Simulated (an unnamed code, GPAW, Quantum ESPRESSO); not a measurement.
# Angle-resolved view of monolayer AlCl3, part 2 of 8

Aim: the bands that angle-resolved photoemission would see on monolayer AlCl3, and the vacuum level.

unnamed code, Quantum ESPRESSO 7.5 and GPAW 26.7.0; DFT, PBEsol, plane-wave PAW, default files, scalar-relativistic (the session's first sound run).

So far, gap on the k-mesh (eV): step 3 (relaxation) 5.65.

### 4. Layer-resolved bands, DOS and potential (continued)

A(k,E), top over k along the path and E. Zero: valence-band maximum.

Values in eV⁻¹, 12 rows by 16 columns, each cell a mean:
```
1.02 1.04 1.03 0.96 0.87 0.77 0.73 0.75 0.82 0.95 1.11 1.15 1.22 1.15 1.05 1.02
0.20 0.19 0.20 0.24 0.26 0.31 0.34 0.33 0.27 0.23 0.20 0.19 0.19 0.18 0.18 0.20
0.38 0.38 0.37 0.37 0.39 0.40 0.41 0.41 0.39 0.37 0.34 0.33 0.32 0.34 0.37 0.38
0.05 0.05 0.05 0.05 0.05 0.05 0.06 0.06 0.05 0.05 0.05 0.05 0.05 0.05 0.05 0.05
0.03 0.03 0.03 0.03 0.03 0.03 0.03 0.03 0.03 0.03 0.03 0.03 0.03 0.03 0.03 0.03
0.04 0.04 0.04 0.04 0.04 0.04 0.04 0.04 0.04 0.04 0.04 0.04 0.04 0.04 0.04 0.04
0.09 0.09 0.09 0.09 0.09 0.10 0.11 0.10 0.10 0.09 0.09 0.09 0.09 0.09 0.09 0.09
1.02 1.00 0.99 1.00 1.07 1.17 1.20 1.19 1.11 1.02 0.99 0.96 0.94 0.97 1.00 1.02
1.56 1.60 1.71 1.76 1.74 1.64 1.59 1.61 1.71 1.76 1.76 1.77 1.78 1.70 1.60 1.56
1.05 1.02 0.88 0.76 0.65 0.56 0.52 0.53 0.60 0.71 0.79 0.85 0.86 0.92 1.01 1.04
0.79 0.79 0.81 0.87 0.93 1.03 1.09 1.07 0.97 0.89 0.84 0.78 0.79 0.79 0.79 0.79
0.49 0.47 0.43 0.38 0.33 0.32 0.32 0.32 0.33 0.35 0.40 0.44 0.45 0.46 0.48 0.49
```
Columns: k along the path (Å⁻¹) from 0 to 1.68; rows upwards: E (eV) from -4.92 to 8.48.

A(k,E), middle over k along the path and E. Zero: valence-band maximum.

Ten even steps from '0' (0.02 eV⁻¹) to '9' (0.98 eV⁻¹), each cell a mean:
```
998788887777777778899999988899
666543334332223344444555566666
111111111112221111111111111111
111122222111111112333333332111
777766666666666666555444456677
111111111111111111111111111111
000000000000000000000000000000
000000000000000000000000000000
000000000000000000000000000000
000000000000000000000000000000
000000000000000000000000000000
000000000000000000000000000000
000000000000000000000000000000
111111112222222221111111111111
666666666666666666666666666666
777888998888888889998777777777
344454445444444454455655554443
776544432211111223333333445677
445666655555555555567789876544
665555566777777776554433334566
223344444444444444444444443322
554432211111111111122223334455
```
Columns: k along the path (Å⁻¹) from 0 to 1.68; rows upwards: E (eV) from -4.92 to 8.48.

Peaks of A(k,E) at the labelled points: for each region the eleven nearest the zero at most, each over 6 % of that point's highest, and the highest may be left out; weight and spread sum the levels within three half widths or 0.3 eV, so near peaks share levels. Peaks of the spectral function, the first 40 of 77 rows:

```csv
point,weight on,E (eV),A (1/eV),weight near the peak,rms spread of levels (eV)
K,total,-4.58,3.393,2,0.001
K,total,-3.4,4.242,3,0.11
K,total,-2.28,5.148,4,0.191
K,total,-0.8,6.781,7,0.272
K,total,-0.16,4.999,5,0.224
K,total,5.72,3.273,2,0.001
K,total,7.58,3.699,3,0.239
K,total,8.36,4.52,4,0.193
K,top,-4.58,0.968,0.566,0.001
K,top,-3.4,1.331,0.93,0.109
K,top,-2.28,1.666,1.286,0.19
K,top,-0.8,2.29,2.397,0.274
K,top,-0.14,1.809,1.797,0.226
K,top,5.72,0.829,0.503,0.001
K,top,7.58,1.086,0.922,0.244
K,top,8.36,1.383,1.222,0.191
K,middle,-4.58,0.892,0.535,0.001
K,middle,-3.38,0.872,0.649,0.115
K,middle,-2.28,0.975,0.756,0.188
K,middle,-0.8,1.007,0.992,0.268
K,middle,5.72,1.095,0.675,0.001
K,middle,7.58,0.927,0.722,0.233
K,middle,8.36,1.122,1.004,0.194
Γ,total,-4.16,2.075,1,0
Γ,total,-3.42,5.223,5,0.264
Γ,total,-2.92,4.006,5,0.264
Γ,total,-1.14,5.584,7,0.339
Γ,total,-0.82,5.647,6,0.248
Γ,total,-0.1,6.559,5,0.208
Γ,total,5.68,2.899,2,0.075
Γ,total,7.2,2.242,3,0.242
Γ,total,7.68,3.43,3,0.242
Γ,top,-4.16,0.61,0.285,0
Γ,top,-3.42,1.661,1.587,0.265
Γ,top,-2.92,1.261,1.587,0.265
Γ,top,-1.14,1.912,2.345,0.336
Γ,top,-0.82,1.855,2.015,0.249
Γ,top,-0.1,2.374,1.78,0.2
Γ,top,5.68,0.791,0.544,0.075
Γ,top,7.2,0.682,0.908,0.249
```

The DOS has structure finer than the step of the table below, so its rows give means over 1 eV, whole bins alone (the curve runs from -16.4 to 8.10 eV). Peaks (eV: height): total -13.4: 14.6, -13.0: 14.7, -0.8: 18.5, -0.2: 15.1; Cl 3p -2.9: 8.90, -1.2: 14.1, -0.8: 18.2, -0.2: 14.9; Cl 3s -14.2: 3.08, -13.4: 12.0, -13.0: 14.0; Al 3p -13.4: 2.48, -3.7: 1.52, 7.6: 3.19, 7.9: 3.18; Al 3s -5.0: 0.973, -4.3: 1.23, 5.7: 4.24, 6.0: 3.04.

DOS against E, zero at the valence-band maximum; means over each step; values in states/eV/cell:

```csv
E (eV),total,Cl 3p,Cl 3s,Al 3p,Al 3s
-15,0.334,0.00708,0.248,0.0111,0.0676
-14,3.63,0.0652,2.78,0.454,0.332
-13,8.03,0.0241,7.16,0.811,0.0195
-12,0,0,0,0,0
-11,0,0,0,0,0
-10,0,0,0,0,0
-9,0,0,0,0,0
-8,0,0,0,0,0
-7,0,0,0,0,0
-6,0.0322,0.0209,3.0e-4,9.2e-6,0.0107
-5,2.06,1.36,0.105,0.00268,0.576
-4,4.00,2.91,0.272,0.423,0.349
-3,6.22,5.10,0.184,0.832,0.0176
-2,4.61,4.13,0.0594,0.340,0.0152
-1,12.1,11.8,0.0365,0.0902,0.0234
0,7.02,6.90,0.0145,0.0442,0.00890
1,0,0,0,0,0
2,0,0,0,0,0
3,0,0,0,0,0
4,0,0,0,0,0
5,0.155,0.0458,0.00166,0.00319,0.0819
6,3.84,1.08,0.129,0.0752,2.05
7,0.713,0.0447,0.0656,0.340,0.00320
```

This run's widths, added to any smearing of the DOS itself: Gaussian 0.2 eV, Lorentzian 0.1 eV. Table of intensity by binding energy, zero at the valence-band maximum; values in % of the maximum within 13 eV:

```csv
binding energy (eV),21.2 eV,40.8 eV,1486.7 eV,9251.7 eV
-1.0,1.02,1.02,0.496,0.111
-0.5,2.72,2.67,1.30,0.273
0.0,53.1,51.5,24.9,4.98
0.5,78.5,76.4,37.0,7.51
1.0,85.6,83.2,40.3,8.18
1.5,40.6,40.4,19.4,4.17
2.0,25.8,27.1,12.7,2.98
2.5,31.0,33.5,15.6,3.80
3.0,40.0,45.3,21.2,5.97
3.5,32.4,38.4,17.4,5.04
4.0,12.0,16.0,8.16,3.50
4.5,10.0,14.8,7.96,3.97
5.0,14.4,21.5,10.7,4.83
5.5,4.01,5.97,2.80,1.15
6.0,0.470,0.655,0.333,0.147
6.5,0.266,0.372,0.199,0.0946
7.0,0.187,0.272,0.153,0.0804
7.5,0.142,0.222,0.133,0.0777
8.0,0.114,0.197,0.125,0.0815
8.5,0.0934,0.186,0.127,0.0907
9.0,0.0786,0.187,0.137,0.106
9.5,0.0673,0.201,0.156,0.130
10.0,0.0583,0.232,0.191,0.168
10.5,0.0511,0.289,0.250,0.229
11.0,0.0453,0.397,0.358,0.340
11.5,-,0.627,0.584,0.567
12.0,-,1.25,1.20,1.18
12.5,-,5.01,4.93,4.92
13.0,-,102,102,102
13.5,-,81.2,75.6,75.1
14.0,-,26.3,23.7,23.3
14.5,-,22.5,20.2,19.7
15.0,-,1.51,1.37,1.34
15.5,-,0.580,0.528,0.515
16.0,-,0.344,0.311,0.302
```

Maxima picked by a test of local sharpness, so broad peaks and shoulders can be missing; peaks within 0.45 eV of a curve's cut are left out. Valence peaks, by row:

```csv
photon energy (eV),binding energy (eV),height (% of the maximum within 13 eV),main shell,its share (%)
21.2,5.021,14.57,Cl 3p,97.82
21.2,4.271,22.78,Cl 3p,98.59
21.2,3.371,35.08,Cl 3p,99.47
21.2,2.921,44.07,Cl 3p,99.6
21.2,1.771,38.56,Cl 3p,99.81
21.2,0.8208,100,Cl 3p,99.98
21.2,0.2208,85.84,Cl 3p,99.98
40.8,14.22,32.17,Cl 3s,82.03
40.8,13.32,108.3,Cl 3s,91.23
40.8,13.02,104.3,Cl 3s,96.65
40.8,5.021,21.85,Cl 3p,62.66
40.8,4.271,33.37,Cl 3p,64.67
40.8,3.371,41.28,Cl 3p,81.24
40.8,2.921,49.66,Cl 3p,84.93
40.8,1.771,39.76,Cl 3p,93.01
40.8,0.8208,97.07,Cl 3p,98.96
40.8,0.2208,83.26,Cl 3p,99.04
1487,14.22,28.83,Cl 3s,93.99
1487,13.32,102.3,Cl 3s,99.16
1487,13.02,103.8,Cl 3s,99.66
1487,5.021,10.81,Cl 3p,61.31
1487,4.271,18.24,Cl 3p,57.3
1487,3.371,18.98,Cl 3p,85.54
1487,2.921,23.2,Cl 3p,88.03
1487,1.771,18.78,Cl 3p,95.34
1487,0.8208,47.06,Cl 3p,98.84
1487,0.2208,40.28,Cl 3p,99.13
9252,14.22,28.25,Cl 3s,96.14
9252,13.32,101.9,Cl 3s,99.8
9252,13.02,103.8,Cl 3s,99.9
9252,5.021,4.871,Al 3s,37.09
9252,4.271,9.221,Cl 3s,58.48
9252,3.371,5.596,Cl 3p,56.35
9252,2.921,6.452,Cl 3p,61.48
9252,0.8208,9.544,Cl 3p,94.66
9252,0.2208,8.075,Cl 3p,96.04
```

From the valence-band maximum. The planar mean, electrostatic potential by z:

z (Å), planar mean, electrostatic potential (eV) and a bar from the least value:
```
      0.0       7.88 ##############################
      0.5       7.88 ##############################
      1.0       7.88 ##############################
      1.5       7.88 ##############################
      2.0       7.88 ##############################
      2.5       7.88 ##############################
      3.0       7.88 ##############################
      3.5       7.88 ##############################
      4.0       7.88 ##############################
      4.5       7.87 ##############################
      5.0       7.87 ##############################
      5.5       7.83 ##############################
      6.0       7.60 #############################
      6.5       6.32 ##########################
      7.0       0.11 ############
      7.5      -4.99 
      8.0      -2.61 ######
      8.5       0.37 ############
      9.0       0.58 #############
      9.5      -1.41 ########
     10.0      -4.92 
     10.5      -2.03 #######
     11.0       5.29 ########################
     11.5       7.43 #############################
     12.0       7.80 ##############################
     12.5       7.86 ##############################
     13.0       7.87 ##############################
     13.5       7.88 ##############################
     14.0       7.88 ##############################
     14.5       7.88 ##############################
     15.0       7.88 ##############################
     15.5       7.88 ##############################
     16.0       7.88 ##############################
     16.5       7.88 ##############################
     17.0       7.88 ##############################
```

Shapes are the site's partial DOS without matrix elements, which overweights lines from ligand s bands. Table of intensity by emission energy less the core level's binding energy, zero at the valence-band maximum; read off at these points; 7 of 10 lines; values in % of the unpolarised maximum:

```csv
emission energy less the core level's binding energy (eV),Cl K-beta,"Cl K-beta, E along x","Cl K-beta, E along y","Cl K-beta, E along z","Cl L2,3",Al K-beta,"Al K-beta, E along x"
-16.00,0.189,0.184,0.184,0.200,0.242,1.42,1.56
-15.50,0.223,0.213,0.213,0.245,0.413,2.31,2.62
-15.00,0.309,0.279,0.279,0.369,1.07,4.77,5.75
-14.50,0.573,0.486,0.486,0.748,17.8,16.4,21.9
-14.00,0.691,0.620,0.619,0.834,21.1,37.7,47.8
-13.50,0.645,0.575,0.574,0.785,71.4,91.9,89.2
-13.00,0.481,0.435,0.434,0.573,98.2,52.8,41.9
-12.50,0.370,0.354,0.354,0.402,4.08,11.3,9.87
-12.00,0.362,0.356,0.356,0.372,0.963,4.24,3.85
-11.50,0.385,0.384,0.384,0.388,0.460,2.32,2.15
-11.00,0.423,0.424,0.424,0.421,0.274,1.51,1.43
-10.50,0.472,0.475,0.475,0.466,0.183,1.11,1.06
-10.00,0.535,0.540,0.540,0.525,0.132,0.887,0.854
-9.50,0.614,0.622,0.622,0.598,0.100,0.762,0.738
-9.00,0.715,0.728,0.728,0.690,0.0793,0.698,0.678
-8.50,0.847,0.866,0.866,0.810,0.0651,0.679,0.660
-8.00,1.03,1.06,1.06,0.967,0.0554,0.700,0.679
-7.50,1.28,1.33,1.33,1.18,0.0491,0.762,0.738
-7.00,1.67,1.76,1.76,1.49,0.0458,0.880,0.849
-6.50,2.35,2.54,2.53,1.98,0.0468,1.08,1.04
-6.00,3.89,4.40,4.40,2.86,0.0576,1.43,1.36
-5.50,8.97,11.0,11.0,5.00,0.220,2.13,2.00
-5.00,15.8,18.7,18.7,10.2,1.71,3.65,3.33
-4.50,19.5,18.3,18.3,21.8,2.05,7.51,6.42
-4.00,26.8,26.2,26.1,28.1,1.75,30.0,22.4
-3.50,39.1,41.5,41.4,34.4,1.94,75.6,67.5
-3.00,45.7,44.1,44.2,48.9,2.18,67.9,81.5
-2.50,43.6,44.0,44.1,42.8,0.874,45.5,49.4
-2.00,46.2,49.8,49.8,39.1,0.566,30.9,31.8
-1.50,65.9,66.5,66.7,64.6,0.427,19.1,19.5
-1.00,96.0,83.0,83.2,122,0.371,10.2,10.5
-0.80,99.9,85.4,85.4,129,0.429,9.01,9.02
-0.50,94.2,88.0,87.8,107,0.334,8.42,8.58
0.00,61.8,65.1,65.0,55.2,0.155,5.09,5.11
0.50,20.1,21.0,20.9,18.4,0.0202,1.77,1.80
1.00,8.86,8.97,8.95,8.66,0.0140,1.04,1.06
```

Window up to 8.1 eV. Shell moments, by row:

```csv
element,shell,occupied states an atom,centre of occupied part (eV),rms width of occupied part (eV),centre up to the window's top (eV),rms width up to the window's top (eV)
Cl,3s,1.81,-12.79,2.435,-11.94,4.686
Cl,3p,5.384,-1.733,1.544,-1.38,2.241
Al,3s,0.7098,-7.397,4.453,0.5893,7.074
Al,3p,1.504,-7.359,5.309,-1.167,8.444
```

Broadened DOS, unweighted empty DOS against E, zero at the valence-band maximum; read off at these points:

```csv
E (eV),"broadened DOS, unweighted empty DOS (states/eV/cell)"
-0.95,0
-0.65,0
-0.35,0
-0.05,0
0.25,0
0.45,0
0.75,0
1.05,0
1.35,0
1.65,0
1.95,0
2.25,0
2.55,0
2.85,0
3.15,0
3.35,0
3.65,0
3.95,0
4.25,0
4.55,5.9e-5
4.85,0.0102
5.15,0.357
5.45,2.61
5.75,4.84
6.05,3.88
6.25,2.28
6.55,0.403
6.85,0.102
7.15,0.984
7.45,4.12
```

The spectra weight each projected shell by its atomic cross section (Dirac–Hartree–Slater) and angular factor, for unpolarised light with the analyser at 54.7° from the beam. Broadening, on top of any smearing of the DOS itself: a Gaussian of 0.2 eV and a Lorentzian of 0.1 eV plus 0 times the binding energy (full widths), Fermi edge at 300 K. Each atom is damped by exp[−depth/(λ cos θ)], θ = 45° from the normal, λ from the universal curve. Curves are cut 10 eV under the photon energy, above any shell that the free atom's threshold puts out of reach, or at the lower edge of the window: 11.2 eV at 21.2 eV, 16.4 eV at 40.8 eV, 16.4 eV at 1486.7 eV and 16.4 eV at 9251.7 eV. Dipole terms alone, which is rough above 3 keV; no background, satellites or final-state effects.

Share of each shell in the spectrum's area (%), by photon energy:

```csv
shell,21.2 eV,40.8 eV,1486.7 eV,9251.7 eV
Cl 3s,0.0,31.6,51.2,83.0
Cl 3p,99.7,60.8,46.5,14.6
Al 3s,0.2,3.1,1.9,2.3
Al 3p,0.1,4.4,0.4,0.1
```

Regions along c: top from 9.8 to 14.1 Å, middle from 8.2 to 9.5 Å.

States with weight above 0.08 nearest the zero at K of the zone, within the window kept, -5.2 to 8.5 eV (levels that the program groups as degenerate share a row):

```csv
E (eV),"weight, total","weight, top","weight, middle"
-1.86,1.00,0.32,0.18
-1.23,1.00,0.35,0.13
-0.93,1.00,0.37,0.08
-0.82,1.00,0.31,0.19
-0.81,1.00,0.31,0.19
-0.60,1.00,0.35,0.13
-0.59,1.00,0.35,0.13
-0.31,1.00,0.34,0.15
-0.10,1.00,0.38,0.08
-0.10,1.00,0.38,0.08
```

States with weight above 0.08 nearest the zero at Γ of the zone, within the window kept, -5.2 to 8.5 eV (levels that the program groups as degenerate share a row):

```csv
E (eV),"weight, total","weight, top","weight, middle"
-1.34,1.00,0.38,0.08
-1.14,1.00,0.34,0.15
-1.13,1.00,0.34,0.15
-0.82,1.00,0.32,0.19
-0.81,1.00,0.32,0.19
-0.60,1.00,0.32,0.17
-0.16,1.00,0.36,0.11
-0.15,1.00,0.36,0.12
-0.04,1.00,0.37,0.09
-0.04,1.00,0.37,0.09
```

States with weight above 0.08 nearest the zero at M of the zone, within the window kept, -5.2 to 8.5 eV (levels that the program groups as degenerate share a row):

```csv
E (eV),"weight, total","weight, top","weight, middle"
-1.41,1.00,0.36,0.12
-1.37,1.00,0.36,0.11
-1.27,1.00,0.31,0.21
-0.91,1.00,0.34,0.16
-0.77,1.00,0.33,0.16
-0.58,1.00,0.38,0.07
-0.56,1.00,0.35,0.12
-0.47,1.00,0.35,0.14
-0.27,1.00,0.34,0.14
0.00,1.00,0.37,0.09
```

The largest force component on a free atom is 0.025 eV/Å, so the atoms are at rest for these settings too.

Run time: 7.5 s on 8 threads of Arm Neoverse V2, shared host (unnamed code, SCF, states at listed k-points, fields at the nuclei and DOS, PBEsol, AlCl3, 8 atoms, k-mesh 6×6×1, cutoff 420 eV).

(Part 2 of 8 ends here.)

[Logs are printed without paths, hosts, clocks, repeated set-up lines and the standing remarks that a program may print on its own settings, such as how far it seeks lower states.]

[Hosts, paths, dates, database ids (printed as entryN), source tags and the programs' standing remarks are cut or masked in the printed files.]

[Maps of the electrostatic potential energy from the unnamed code leave out the sawtooth potential of an applied field or a dipole correction, so their vacuum need not be flat; work functions include it.]
